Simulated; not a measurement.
**NbC (Niobocarbide, Fm-3m): a volume series of phonon spectra**

Which modes of NbC (Niobocarbide) drive its thermal expansion?

Program: an electronic-structure code. Level of theory: DFT LDA, scalar-relativistic, plane waves, PAW; PAW set soft_1. Results are calculated unless marked as measured.

### 1. Set-up

Symmetry: Fm-3m, No. 225, cubic system. The conventional cell has a = 4.469 Å, b = 4.469 Å, c = 4.469 Å, α = 90.00°, β = 90.00°, γ = 90.00°. Nearest to Nb lie 6 C at 2.23 Å. C has 6 Nb at 2.23 Å nearest. Farther neighbours are not listed.

### 2. Probe on a coarse mesh

Before spending time, one coarse run tells the gap and the pressure of the starting cell.

input.yaml

```yaml
crystal:
  lattice:
    - [0.0, 2.23455, 2.23455]
    - [2.23455, 0.0, 2.23455]
    - [2.23455, 2.23455, 0.0]
  atoms:
    - { symbol: Nb, position: [0.0, 0.0, 0.0] }
    - { symbol: C, position: [0.5, 0.5, 0.5] }
kpoints:
  mp_grid: { grid: [8, 8, 8] }
hamiltonian:
  xc: lda
  pseudopotentials: { kind: paw, paw: { folder: soft_1 }, xc_functional: pbe }
scf:
  occupations: { method: gaussian, width: 0.1 }
  lower_state_search: "off"
output:
  forces: true
  stress: true
  eigenvalues: true
```

Command:

```
$ dft run input.yaml --threads 8 --pin off --max-ram 16384MiB --backend cpu --events-out ev --progress --plain --runs-dir out
```

Numbers of over 12 decimals in the logs are rounded to 6 here.

The log of the run:

```text
Engine: dft, aarch64-unknown-linux-gnu
Pseudopotentials: kind: paw
Pseudopotential: Nb, paw, valence charge 13, recommended cutoff 420 eV (normal), soft_1/Nb.paw
Pseudopotential: C, paw, valence charge 4, recommended cutoff 420 eV (normal), soft_1/C.paw
Functional definition: SPW92
  exchange = slater_x
  correlation = pw_c
Crystal: 2 atoms, lattice volume = 22.315 Å³
Basis set: ecut = 420 eV, 411 PW (Γ)
Bands: 13, of which v1, the nominal top of the filled ones, is band 9 counted from 1 (8 counted from 0)
Symmetry: 48 space group operations
Space group: Fm-3m (ITA 225), of the structure as read, at distance tolerance 2.8e-5 Å
k-points: 29 of 512
Non-local potential: Nb, projectors of the file, l = 0: 3, l = 1: 2, l = 2: 2, l = 3: 1
Non-local potential: C, projectors of the file, l = 0: 2, l = 1: 2, l = 2: 1
PAW form: soft (Blöchl's): semilocal exchange-correlation on the pseudo side does not see the compensation charge
PAW frozen core: Nb, regenerated for the run's functional, and the local potential with it (the file was generated under x = pbe(κ = 0.804, μ = 0.219515), c = pbe(β = 0.066725))
PAW frozen core: C, regenerated for the run's functional, and the local potential with it (the file was generated under x = pbe(κ = 0.804, μ = 0.219515), c = pbe(β = 0.066725))
PAW one-centre angular grid: Nb, 590 points (default); XC on 64 Gauss nodes
PAW one-centre angular grid: C, 110 points (default); XC on 64 Gauss nodes
Initial density: superposition of atomic densities (chi_scale 0.1, normalization cell, long waves kept (reshape's long-wave potential 0.00 eV rms))
Initial wavefunctions: pseudopotential atomic-orbital guess
Functional: x = slater, c = lda
SCF iter   1: F=—  HF=-4689.074168 eV  |F-HF|=—  |Δ(HF+E_count)|=         —  Δρ=1.63e-1  dr2=8.64e0  ethr=3.10e-3  ⟨swp⟩=5.0  Hψ=1820  notcnv=0
preconditioner: auto → none  [metal: Δε(μ)=0.048 eV  Ē_g=10.627 eV  σ=0.100 eV  W_gap=0.26  n_scr=8 (ndim 8)  ℏωp=23.6 eV  f_vac=0.000  D(μ)=1.79/eV (n_scr^D=14)  sad-step TF]
SCF iter   2: F=—  HF=-4687.962169 eV  |F-HF|=—  |Δ(HF+E_count)|=    1.11e0  Δρ=1.16e-1  dr2=4.38e0  ethr=3.10e-3  ⟨swp⟩=2.1  Hψ=740  notcnv=0  defer=11
SCF iter   3: F=—  HF=-4686.876057 eV  |F-HF|=—  |Δ(HF+E_count)|=    1.09e0  Δρ=2.17e-2  dr2=1.45e-1  ethr=3.10e-3  ⟨swp⟩=2.6  Hψ=717  notcnv=0  defer=11
SCF iter   4: F=—  HF=-4686.844019 eV  |F-HF|=—  |Δ(HF+E_count)|=   3.20e-2  Δρ=1.62e-3  dr2=1.96e-4  ethr=8.53e-4  ⟨swp⟩=5.1  Hψ=3286  notcnv=0  defer=12
automatic band count: the SCF goes on with 17 bands, as 13 were too few: the levels above may hold too much charge
SCF iter   5: F=—  HF=-4686.843910 eV  |F-HF|=—  |Δ(HF+E_count)|=   1.09e-4  Δρ=3.06e-4  dr2=1.50e-5  ethr=1.15e-6  ⟨swp⟩=2.2  Hψ=832  notcnv=0  defer=12
SCF iter   6: F=—  HF=-4686.843913 eV  |F-HF|=—  |Δ(HF+E_count)|=   2.73e-6  Δρ=4.92e-5  dr2=6.73e-7  ethr=8.84e-8  ⟨swp⟩=1.4  Hψ=428  notcnv=0  defer=12
SCF iter   7: F=-4686.843913 eV  HF=-4686.843913 eV  |F-HF|=1.77e-8  |Δ(HF+E_count)|=   1.77e-7  Δρ=9.13e-6  dr2=2.13e-8  ethr=5.88e-10  ⟨swp⟩=7.3  Hψ=2237  notcnv=0
SCF 1 converged in 7 iterations: F = -4686.843913 eV  dr2 = 2.13e-8
  greatest PAW one-centre occupation: 0.997 electrons in one spin orbital (limit 2), on the Nb atom at site 0 (counted from 0), in its partial waves of l = 0
SCF converged after 7 iterations
Free energy (F): -4686.843913 eV
Harris-Foulkes:  -4686.843913 eV  (|F-HF|=1.77e-8)
Internal energy: -4686.839692 eV  (E = F + TS)
E sigma→0 (E₀):  -4686.841802 eV
Entropy (-TS):   -0.004221 eV (-2.110 meV/atom)
Fermi energy:    18.663946 eV
--- Per-component energies (eV) ---
  E_band       = -36.035220
  E_kinetic    = 460.563534
  E_local      = -654.154737  (includes V_loc(G=0)·N_el)
  E_nonlocal   = 120.939180
  E_hartree    = 212.244408
  E_xc         = -212.860666
  E_vxc        = -260.004807  (∫ρ·V_xc dr)
  E_paw        = -3065.010325  (= ΣΔE_a)
  E_vpaw       = -127.863381  (= ΣTr[D̂ρ^β])
  E_aug_tail   = 0.000046  (compensation charges beyond the density's cutoff)
  E_ewald      = -1549.049658
  E_core_change = 0.488526  (= ΣΔE_core)
  E_smearing   = -0.004221  (= −TS)
  E_closure    = 0.000000  (closes the sum)
  Σ components = -4686.843913   (vs F -4686.843913, Δ=0.00e0)
--- Forces (eV/Å), atoms counted from 1 ---
  atom   1  Nb    -0.00000000     0.00000000     0.00000000
  atom   2  C      0.00000000    -0.00000000    -0.00000000
  max |Σ_I F_I| component: 2.17e-30 eV/Å
--- Stress (GPa, compression-positive) ---
       -8.893531       0.000000       0.000000
        0.000000      -8.893531       0.000000
       -0.000000       0.000000      -8.893531
  P = ⅓ Tr σ = -8.8935 GPa (-88.935 kbar)
--- Band table (eV; the first three rows and the last of 29) ---
  k-point 0: bands = [... 5 lower, 17.1999, 17.1999, 17.1999, 18.3217, 18.3217, 18.3217, 18.8840, 18.8840, ... 4 higher]
  k-point 1: bands = [... 5 lower, 15.8718, 16.2623, 16.2623, 17.7964, 17.7964, 18.9610, 21.1192, 21.1192, ... 4 higher]
  k-point 2: bands = [... 5 lower, 13.8863, 14.7179, 14.7179, 18.7445, 18.7445, 19.7003, 23.8368, 23.8368, ... 4 higher]
  k-point 28: bands = [... 5 lower, 13.9006, 14.1694, 14.1694, 20.0613, 20.0613, 21.7698, 23.7210, 23.9983, ... 4 higher]
```

Wall time 0.9 s (8 threads of Arm Neoverse V1, shared host); peak memory 0.27 GiB.

The column dr2 measures how far the density is from self-consistency, as an energy; F and HF (Harris–Foulkes) agree once it is small.

This step gave:

```yaml
pressure: -8.894 GPa
volume_per_atom: 11.16 Å³/atom
gap_on_the_k_mesh: 0 eV
```

The start is under -8.9 GPa at this level and looks like a metal on this mesh.

### 3. A loose first relaxation

The start is far from rest, so a relaxation with loose thresholds first brings it near the minimum.

input.yaml, as its differences from that of step 2:

```diff
@@ -20 +20,6 @@
   eigenvalues: true
+relax:
+  adjacent_minimum: "off"
+  f_tol: 0.05
+  max_steps: 80
+  cell: { stress_tol: 0.5 }
```

The log of the run:

```text
[...]
Crystal: 2 atoms, lattice volume = 22.315 Å³
Basis set: ecut = 420 eV, 411 PW (Γ)
Bands: 13, of which v1, the nominal top of the filled ones, is band 9 counted from 1 (8 counted from 0)
Symmetry: 48 space group operations
[...]
k-points: 29 of 512
[...]
SCF iter   1: F=—  HF=-4689.074168 eV  |F-HF|=—  |Δ(HF+E_count)|=         —  Δρ=1.63e-1  dr2=8.64e0  ethr=3.10e-3  ⟨swp⟩=5.0  Hψ=1820  notcnv=0
[...]
SCF iter   7: F=-4686.843913 eV  HF=-4686.843913 eV  |F-HF|=1.77e-8  |Δ(HF+E_count)|=   1.77e-7  Δρ=9.13e-6  dr2=2.13e-8  ethr=5.88e-10  ⟨swp⟩=7.3  Hψ=2237  notcnv=0
SCF 1 converged in 7 iterations: F = -4686.843913 eV  dr2 = 2.13e-8
[...]
relax step   1: F+E_penalty+E_count = -4686.84391252 eV  Δ(F+E_penalty+E_count) = +0.000e0 eV  max|allowed force component| = 6.771e-30 eV/Å  Δτ_max = 0.0000 Å  P = -8.894 GPa  Ω = 22.315 Å³  (7 SCF iters, dr2 threshold 1.00e-7 eV, accepted)
Crystal: 2 atoms, lattice volume = 21.365 Å³
Bands: 17, of which v1, the nominal top of the filled ones, is band 9 counted from 1 (8 counted from 0)
[...]
iter 1 solved again at ethr=1.81e-4 eV; its pass at ethr=3.10e-3 eV (dr2=3.08e-2 eV) is discarded
[...]
SCF iter   6: F=-4686.857231 eV  HF=-4686.857231 eV  |F-HF|=5.73e-11  |Δ(HF+E_count)|=   3.45e-9  Δρ=5.87e-7  dr2=6.87e-11  ethr=2.49e-11  ⟨swp⟩=1.3  Hψ=1366  notcnv=0
SCF 2 converged in 6 iterations: F = -4686.857231 eV  dr2 = 6.87e-11
relax step   2: F+E_penalty+E_count = -4686.85723144 eV  Δ(F+E_penalty+E_count) = -1.332e-2 eV  max|allowed force component| = 9.203e-30 eV/Å  Δτ_max = 0.0000 Å  P = +5.280 GPa  Ω = 21.365 Å³  energy of the carried Pulay correction = +1.031e-3 eV  (6 SCF iters, dr2 threshold 2.00e-7 eV, accepted)
Crystal: 2 atoms, lattice volume = 21.710 Å³
[...]
SCF iter   6: F=-4686.862198 eV  HF=-4686.862198 eV  |F-HF|=3.64e-12  |Δ(HF+E_count)|=  4.62e-10  Δρ=2.19e-7  dr2=6.70e-12  ethr=2.99e-12  ⟨swp⟩=1.0  Hψ=1330  notcnv=0
SCF 3 converged in 6 iterations: F = -4686.862198 eV  dr2 = 6.70e-12
relax step   3: F+E_penalty+E_count = -4686.86219791 eV  Δ(F+E_penalty+E_count) = -4.966e-3 eV  max|allowed force component| = 3.024e-30 eV/Å  Δτ_max = 0.0000 Å  P = -0.229 GPa  Ω = 21.710 Å³  energy of the carried Pulay correction = +6.522e-4 eV  (6 SCF iters, dr2 threshold 2.00e-7 eV, accepted)
[...]
SCF iter   7: F=-4686.861655 eV  HF=-4686.861655 eV  |F-HF|=9.09e-13  |Δ(HF+E_count)|=  9.09e-13  Δρ=2.99e-10  dr2=2.26e-17  ethr=1.00e-12  ⟨swp⟩=1.0  Hψ=1102  notcnv=0
SCF 4 converged in 7 iterations: F = -4686.861655 eV  dr2 = 2.26e-17
relax step   4: F+E_penalty+E_count = -4686.86165543 eV  Δ(F+E_penalty+E_count) = +5.425e-4 eV  max|allowed force component| = 2.169e-30 eV/Å  Δτ_max = 0.0000 Å  P = -0.271 GPa  Ω = 21.710 Å³  stress off target by 2.71e-1 GPa  SCF on the basis re-selected at this cell (its energy is not comparable with the rows above)  (7 SCF iters)
basis re-selected at this cell: Δ(F+E_penalty+E_count) = +5.425e-4 eV, ΔP = -0.042 GPa vs the last step (what re-selecting the basis moved, of the pressure what is left beyond the Pulay correction that the steps carried, after the strain that the cell walked since its last selection, with what the two solves' SCF thresholds leave and, on support functions, any second-order correction that the steps lacked; it is no m [...]
SCF converged after 7 iterations
Free energy (F): -4686.861655 eV
[...]
Internal energy: -4686.857481 eV  (E = F + TS)
E sigma→0 (E₀):  -4686.859568 eV
Entropy (-TS):   -0.004174 eV (-2.087 meV/atom)
Fermi energy:    19.254700 eV
[...]
--- Stress (GPa, compression-positive) ---
       -0.270691      -0.000000      -0.000000
       -0.000000      -0.270691      -0.000000
       -0.000000      -0.000000      -0.270691
  P = ⅓ Tr σ = -0.2707 GPa (-2.707 kbar)
--- Band table (eV; the first three rows and the last of 29) ---
  k-point 0: bands = [... 5 lower, 17.7346, 17.7346, 17.7346, 18.8812, 18.8812, 18.8812, 19.4918, 19.4918, ... 4 higher]
  k-point 1: bands = [... 5 lower, 16.3791, 16.7753, 16.7753, 18.3528, 18.3528, 19.5489, 21.7811, 21.7811, ... 4 higher]
  k-point 2: bands = [... 5 lower, 14.3692, 15.1891, 15.1891, 19.3379, 19.3379, 20.3166, 24.5877, 24.5877, ... 4 higher]
  k-point 28: bands = [... 5 lower, 14.3701, 14.6841, 14.6841, 20.6974, 20.6974, 22.5035, 24.5198, 24.8583, ... 4 higher]
--- Relaxed structure (3 steps of the walk, 3 accepted, 1 SCFs on fresh bases) ---
  F+E_penalty+E_count = -4686.86165543 eV   max|allowed force component| = 2.169e-30 eV/Å   (the final SCF, on the basis selected at the relaxed cell)
  cell:  # Å, volume = 21.7095 Å³
    - [0, 2.214149, 2.214149]
    - [2.214149, 0, 2.214149]
    - [2.214149, 2.214149, 0]
  atoms:
    - { symbol: Nb, position: [0, 0, 0] }
    - { symbol: C, position: [0.5, 0.5, 0.5] }
```

Run time: 1.1 s. Hardware: 8 threads; peak memory 0.29 GiB.

The steps of the relaxation:

| step | energy less that of the first step (eV) | largest force component (eV/Å) | pressure (GPa) | volume (Å³) |
| --- | --- | --- | --- | --- |
| 1 | 0.0000 | 0.0000 | -8.89 | 22.32 |
| 2 | -0.0133 | 0.0000 | 5.28 | 21.37 |
| 3 | -0.0183 | 0.0000 | -0.23 | 21.71 |
| 4* | -0.0177 | 0.0000 | -0.27 | 21.71 |

Relaxation steps marked * repeat the geometry before them on a plane-wave basis chosen anew for their cell, so energy and pressure can jump there.

Forces are held to the 48 operations that the run works with; a distortion that breaks them can't arise in this run.

| conventional cell, symmetrised | before | after | change |
| --- | --- | --- | --- |
| a (Å) | 4.469 | 4.428 | -0.9 % |
| b (Å) | 4.469 | 4.428 | -0.9 % |
| c (Å) | 4.469 | 4.428 | -0.9 % |
| volume (Å³/atom) | 11.16 | 10.85 | -2.7 % |

The relaxed structure:

```
Nb C
1.0
     0.00000    2.21415    2.21415
     2.21415    0.00000    2.21415
     2.21415    2.21415    0.00000
Nb C
1 1
Direct
  0.00000 0.00000 0.00000
  0.50000 0.50000 0.50000
```

This step gave:

```yaml
pressure: -0.2707 GPa
volume_per_atom: 10.85 Å³/atom
```

The relaxation ends with a pressure of -0.27 GPa.

### 4. Finding the static equilibrium

Phonons are second derivatives about a minimum, so cell and atoms are relaxed first, inside the symmetry of the start.

input.yaml, the sections that differ from step 3:

```yaml
crystal:
  lattice:
    - [0.0, 2.2141488728, 2.2141488728]
    - [2.2141488728, 0.0, 2.2141488728]
    - [2.2141488728, 2.2141488728, 0.0]
  atoms:
    - { symbol: Nb, position: [0.0, 0.0, 0.0] }
    - { symbol: C, position: [0.5, 0.5, 0.5] }
kpoints:
  mp_grid: { grid: [16, 16, 16] }
output:
  forces: true
  stress: true
  eigenvalues: true
  write_density: true
  write_potential: true
  elf: true
  volumetric_format: npy
relax:
  adjacent_minimum: "off"
  f_tol: 0.005
  max_steps: 80
  cell: { stress_tol: 0.05 }
# hamiltonian, scf: as in step 3
```

The log of the run:

```text
[...]
Crystal: 2 atoms, lattice volume = 21.710 Å³
Basis set: ecut = 420 eV, 411 PW (Γ)
Bands: 13, of which v1, the nominal top of the filled ones, is band 9 counted from 1 (8 counted from 0)
Symmetry: 48 space group operations
[...]
k-points: 145 of 4096
[...]
SCF iter   1: F=—  HF=-4689.125803 eV  |F-HF|=—  |Δ(HF+E_count)|=         —  Δρ=1.68e-1  dr2=8.72e0  ethr=3.10e-3  ⟨swp⟩=5.0  Hψ=9174  notcnv=0
[...]
SCF iter   7: F=-4686.868574 eV  HF=-4686.868574 eV  |F-HF|=4.55e-10  |Δ(HF+E_count)|=   1.69e-8  Δρ=3.29e-6  dr2=1.51e-9  ethr=5.88e-10  ⟨swp⟩=9.7  Hψ=11966  notcnv=0
SCF 1 converged in 7 iterations: F = -4686.868574 eV  dr2 = 1.51e-9
[...]
relax step   1: F+E_penalty+E_count = -4686.86857356 eV  Δ(F+E_penalty+E_count) = +0.000e0 eV  max|allowed force component| = 5.193e-30 eV/Å  Δτ_max = 0.0000 Å  P = -0.296 GPa  Ω = 21.710 Å³  (7 SCF iters, dr2 threshold 1.00e-7 eV, accepted)
Crystal: 2 atoms, lattice volume = 21.681 Å³
[...]
SCF iter   6: F=-4686.868618 eV  HF=-4686.868618 eV  |F-HF|=9.09e-13  |Δ(HF+E_count)|=  2.73e-12  Δρ=5.99e-8  dr2=9.58e-13  ethr=1.00e-12  ⟨swp⟩=4.0  Hψ=7460  notcnv=0
SCF 2 converged in 6 iterations: F = -4686.868618 eV  dr2 = 9.58e-13
relax step   2: F+E_penalty+E_count = -4686.86861844 eV  Δ(F+E_penalty+E_count) = -4.488e-5 eV  max|allowed force component| = 2.925e-30 eV/Å  Δτ_max = 0.0000 Å  P = +0.141 GPa  Ω = 21.681 Å³  energy of the carried Pulay correction = +3.109e-5 eV  (6 SCF iters, dr2 threshold 2.00e-7 eV, accepted)
Crystal: 2 atoms, lattice volume = 21.690 Å³
[...]
SCF iter   6: F=-4686.868612 eV  HF=-4686.868612 eV  |F-HF|=0.00e0  |Δ(HF+E_count)|=  2.73e-12  Δρ=2.16e-8  dr2=1.18e-13  ethr=1.00e-12  ⟨swp⟩=3.5  Hψ=6614  notcnv=0
SCF 3 converged in 6 iterations: F = -4686.868612 eV  dr2 = 1.18e-13
relax step   3: F+E_penalty+E_count = -4686.86861244 eV  Δ(F+E_penalty+E_count) = +6.007e-6 eV  max|allowed force component| = 3.846e-30 eV/Å  Δτ_max = 0.0000 Å  P = -0.000 GPa  Ω = 21.690 Å³  energy of the carried Pulay correction = +2.107e-5 eV  (6 SCF iters, accepted)
[...]
SCF iter   1: F=—  HF=-4686.868605 eV  |F-HF|=—  |Δ(HF+E_count)|=         —  Δρ=1.30e-6  dr2=2.13e-10  ethr=2.91e-8  ⟨swp⟩=3.2  Hψ=15061  notcnv=0
eigensolver tolerance schedule: the retry pair's looser diagonalisation over-reported the residual by 23143.26 of it (diagonalisation noise at 0.28 of the residual, at the tolerance the schedule requests for it); recorded, not acted on — ethr = c·dr2/N_el stays at c = 1.0e-1
[...]
SCF iter   2: F=—  HF=-4686.868604 eV  |F-HF|=—  |Δ(HF+E_count)|=   6.76e-7  Δρ=5.79e-7  dr2=1.78e-11  ethr=1.26e-12  ⟨swp⟩=2.9  Hψ=3909  notcnv=0
[...]
SCF iter   7: F=-4686.868604 eV  HF=-4686.868604 eV  |F-HF|=9.09e-13  |Δ(HF+E_count)|=    0.00e0  Δρ=7.45e-10  dr2=1.23e-16  ethr=1.00e-12  ⟨swp⟩=1.8  Hψ=4694  notcnv=0
SCF 4 converged in 7 iterations: F = -4686.868604 eV  dr2 = 1.23e-16
relax step   4: F+E_penalty+E_count = -4686.86860383 eV  Δ(F+E_penalty+E_count) = +8.606e-6 eV  max|allowed force component| = 2.104e-30 eV/Å  Δτ_max = 0.0000 Å  P = -0.002 GPa  Ω = 21.690 Å³  stress off target by 1.53e-3 GPa  SCF on the basis re-selected at this cell (its energy is not comparable with the rows above)  (7 SCF iters)
[...]
SCF converged after 7 iterations
Free energy (F): -4686.868604 eV
[...]
Internal energy: -4686.865032 eV  (E = F + TS)
E sigma→0 (E₀):  -4686.866818 eV
Entropy (-TS):   -0.003571 eV (-1.786 meV/atom)
Fermi energy:    19.111645 eV
[...]
--- Stress (GPa, compression-positive) ---
       -0.001532      -0.000000      -0.000000
       -0.000000      -0.001532       0.000000
       -0.000000      -0.000000      -0.001532
  P = ⅓ Tr σ = -0.0015 GPa (-0.015 kbar)
--- Band table (eV; the first three rows and the last of 145) ---
  k-point 0: bands = [... 5 lower, 17.7524, 17.7524, 17.7524, 18.9001, 18.9001, 18.9001, 19.5130, 19.5130]
  k-point 1: bands = [... 5 lower, 17.2873, 17.5896, 17.5896, 18.3017, 18.3017, 19.1751, 20.4776, 20.4776]
  k-point 2: bands = [... 5 lower, 16.3961, 16.7928, 16.7928, 18.3716, 18.3716, 19.5686, 21.8038, 21.8038]
  k-point 144: bands = [... 5 lower, 14.3861, 14.7012, 14.7012, 20.7188, 20.7188, 22.5283, 24.5471, 24.8879]
--- Relaxed structure (3 steps of the walk, 3 accepted, 1 SCFs on fresh bases) ---
[...]
cell:  # Å, volume = 21.6903 Å³
    - [0, 2.213495, 2.213495]
    - [2.213495, 0, 2.213495]
    - [2.213495, 2.213495, 0]
  atoms:
    - { symbol: Nb, position: [0, 0, 0] }
    - { symbol: C, position: [0.5, 0.5, 0.5] }
```

Elapsed: 2.3 s, on 8 threads; peak memory 0.36 GiB; 13 s of CPU time.

Little changed from the start: no atom moved by 0.005 Å and no cell edge by 0.1 %.

Numbers from this step:

| Property | Result |
| --- | --- |
| pressure | -0.001532 GPa |

ELF in the ac plane of the conventional cell at fractional y = 0.000, with atoms of Nb and C within 0.2 Å of it. It is the smooth field of the valence electrons, not physical close to the nuclei.

Ten even steps from '0' (0.10) to '9' (0.76), each cell a mean:
```
59727942794496
98416999983279
43114677652124
43321122211234
99731477621589
68933898962697
06944952872792
27944965972794
99832799841699
76521244311467
22112344332112
76215899973147
89626976893389
28727920694495
```
Columns run along a (4.4 Å), rows up along c (4.4 Å), edges of the conventional cell, whose origin can differ from the input's. Atoms in or near the plane, at fractional coordinates: Nb at (0.00, 0.00), Nb at (0.50, 0.50), C at (0.50, 0.00), C at (0.00, 0.50).

Valence density in the ac plane of the conventional cell at fractional y = 0.000, with atoms of Nb and C within 0.2 Å of it. It is the smooth field of the valence electrons, not physical close to the nuclei.

Values in e/Å³, 14 rows by 14 columns, each cell a mean:
```
5.1 4.5 2.0 0.6 0.6 1.2 1.6 1.7 1.5 0.9 0.5 1.1 3.3 5.0
3.7 2.6 1.0 0.4 0.5 0.8 1.2 1.3 1.0 0.6 0.4 0.6 1.7 3.3
1.2 0.8 0.4 0.3 0.3 0.5 0.6 0.7 0.5 0.4 0.3 0.3 0.6 1.1
0.6 0.5 0.3 0.3 0.3 0.4 0.6 0.7 0.5 0.3 0.2 0.3 0.4 0.5
0.9 0.7 0.5 0.3 0.4 1.0 2.0 2.3 1.5 0.6 0.3 0.4 0.6 0.9
1.6 1.3 0.7 0.5 0.8 2.6 4.5 4.8 3.7 1.5 0.5 0.5 1.0 1.5
1.6 1.6 0.9 0.6 1.2 3.7 5.1 4.8 4.8 2.3 0.7 0.7 1.3 1.7
1.7 1.5 0.9 0.5 1.1 3.3 5.0 5.1 4.5 2.0 0.6 0.6 1.2 1.6
1.3 1.0 0.6 0.4 0.6 1.7 3.3 3.7 2.6 1.0 0.4 0.5 0.8 1.2
0.7 0.5 0.4 0.3 0.3 0.6 1.1 1.2 0.8 0.4 0.3 0.3 0.5 0.6
0.7 0.5 0.3 0.2 0.3 0.4 0.5 0.6 0.5 0.3 0.3 0.3 0.4 0.6
2.3 1.5 0.6 0.3 0.4 0.6 0.9 0.9 0.7 0.5 0.3 0.4 1.0 2.0
4.8 3.7 1.5 0.5 0.5 1.0 1.5 1.6 1.3 0.7 0.5 0.8 2.6 4.5
4.8 4.8 2.3 0.7 0.7 1.3 1.7 1.6 1.6 0.9 0.6 1.2 3.7 5.1
```
Columns run along a (4.4 Å), rows up along c (4.4 Å), edges of the conventional cell, whose origin can differ from the input's. Atoms in or near the plane, at fractional coordinates: Nb at (0.00, 0.00), Nb at (0.50, 0.50), C at (0.50, 0.00), C at (0.00, 0.50).

Electrostatic potential energy in the ac plane of the conventional cell at fractional y = 0.000, with atoms of Nb and C within 0.2 Å of it. With pseudopotentials it is smooth inside the atoms' cores, unlike the true potential.

Ten even steps from '0' (-56 eV) to '9' (18 eV), each cell a mean:
```
01489621489630
24699966899853
67899999999986
99999988899999
89998644589998
36997410258984
03896200048961
14896300148962
68998532469996
99999866789999
88999999999998
45899988999864
02589843699741
00489610389620
```
Columns run along a (4.4 Å; values clipped at the 3rd and 97th percentile), rows up along c (4.4 Å), edges of the conventional cell, whose origin can differ from the input's. Atoms in or near the plane, at fractional coordinates: Nb at (0.00, 0.00), Nb at (0.50, 0.50), C at (0.50, 0.00), C at (0.00, 0.50).

(Continued in part 2 of 4.)

[Logs are printed without paths, hosts, clocks, repeated set-up lines and the standing remarks that a program may print on its own settings, such as how far it seeks lower states.]

[Hosts, paths, dates, database ids (printed as entryN), source tags and the programs' standing remarks are cut or masked in the printed files.]

[A step with changed settings may run another functional than the one named; its input shows which.]

[Of the runs on displaced cells, only some may be shown.]
